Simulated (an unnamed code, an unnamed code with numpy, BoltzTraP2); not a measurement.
# CaC2: Seebeck coefficient, 300 K against p-type doping, fitted and tested on a withheld row

System: CaC2, 1 Ca and 2 C in the cell, space group R-3m. Cell as run: a = 4.425, b = 4.425, c = 4.425 Å, angles 50.4, 50.4, 50.4°, 3 atoms. From the study “Band extrema and thermoelectric coefficients of CaC2”.

Method: DFT LDA, scalar-relativistic, plane waves, PAW (unnamed code). Settings shared by all rows: cutoff 420 eV. Semilocal functionals usually give gaps that are too small, and light masses that are too light along with them.

Boltzmann transport in rigid bands with a constant relaxation time, without phonon drag. Mean of the diagonal.

Results; the value marked ? is withheld:

```csv
p-type doping (cm⁻³),"Seebeck coefficient, 300 K (μV/K)"
1.000e17,703.5
1.000e18,505.3
3.000e18,?
1.000e19,309.3
3.000e19,219.7
1.000e20,132.1
3.000e20,72.3
1.000e21,33.2
```

Q: Choose a law, fit it, and give the withheld Seebeck coefficient, 300 K (p-type doping = 3.000e18 cm⁻³).

**Law.** For a non-degenerate semiconductor the Seebeck coefficient moves by (k/e) ln 10 = 198 μV/K for each decade of carriers, a straight line in log10 n. Only rows with |S| over 200 μV/K (a picked bound, near the onset of degeneracy) and past any maximum of |S| are used. In symbols, S = c0 + c1 log10 n, with Seebeck coefficient, 300 K in μV/K.

**Fit.** Least squares on 4 rows: the means are 18.3693 for log10 n and 434.45 for the value; the sums about the means are Sxx = 3.63615 and Sxy = -711.386. So c1 = Sxy/Sxx = -195.643 and c0 = 434.45 − c1 × 18.3693 = 4028.26.

```csv
p-type doping (cm⁻³),log10 n,computed,fit,computed − fit
1.000e17,17,703.5,702.33,1.17
1.000e18,18,505.3,506.69,-1.39
1.000e19,19,309.3,311.04,-1.74
3.000e19,19.477,219.7,217.72,1.98
```

The slope is -196 μV/K a decade, 99 % of the non-degenerate 198.

**Prediction.** At p-type doping = 3.000e18 cm⁻³, log10 n = 18.477, so the law predicts 413.36 μV/K. The computed value is 411.2 μV/K, 2.16 below the prediction (0.5 % of it). The row lies between fitted rows, so this is an interpolation. The miss is 1.4 times the rms residual of the fit, 1.60.

Wall times in the study that this comes from, which may hold more runs than are used here (unnamed code, LDA, CaC2, 3 atoms, cutoff 420 eV), all on 2 threads of Arm Neoverse V1, shared host:

| run | k-mesh | dense mesh | runs | wall time |
| --- | --- | --- | --- | --- |
| SCF | 6×6×6 | – | 1 | 0.81 s |
| cell relaxation | 9×9×9 | – | 3 | 3.9 to 14 s each |
| SCF, dense-mesh levels and bands, from a saved state | 9×9×9 | 15×15×15 | 1 | 6.6 s |
| SCF and states at listed k-points, from a saved state | 9×9×9 | – | 3 | 2.7 to 4.3 s each |

[Launcher and loader lines and one remark on files are left out of these logs.]

[Logs are printed without paths, hosts, clocks, repeated set-up lines and the standing remarks that a program may print on its own settings, such as how far it seeks lower states.]

[Hosts, paths, dates, database ids (printed as entryN), source tags and the programs' standing remarks are cut or masked in the printed files.]
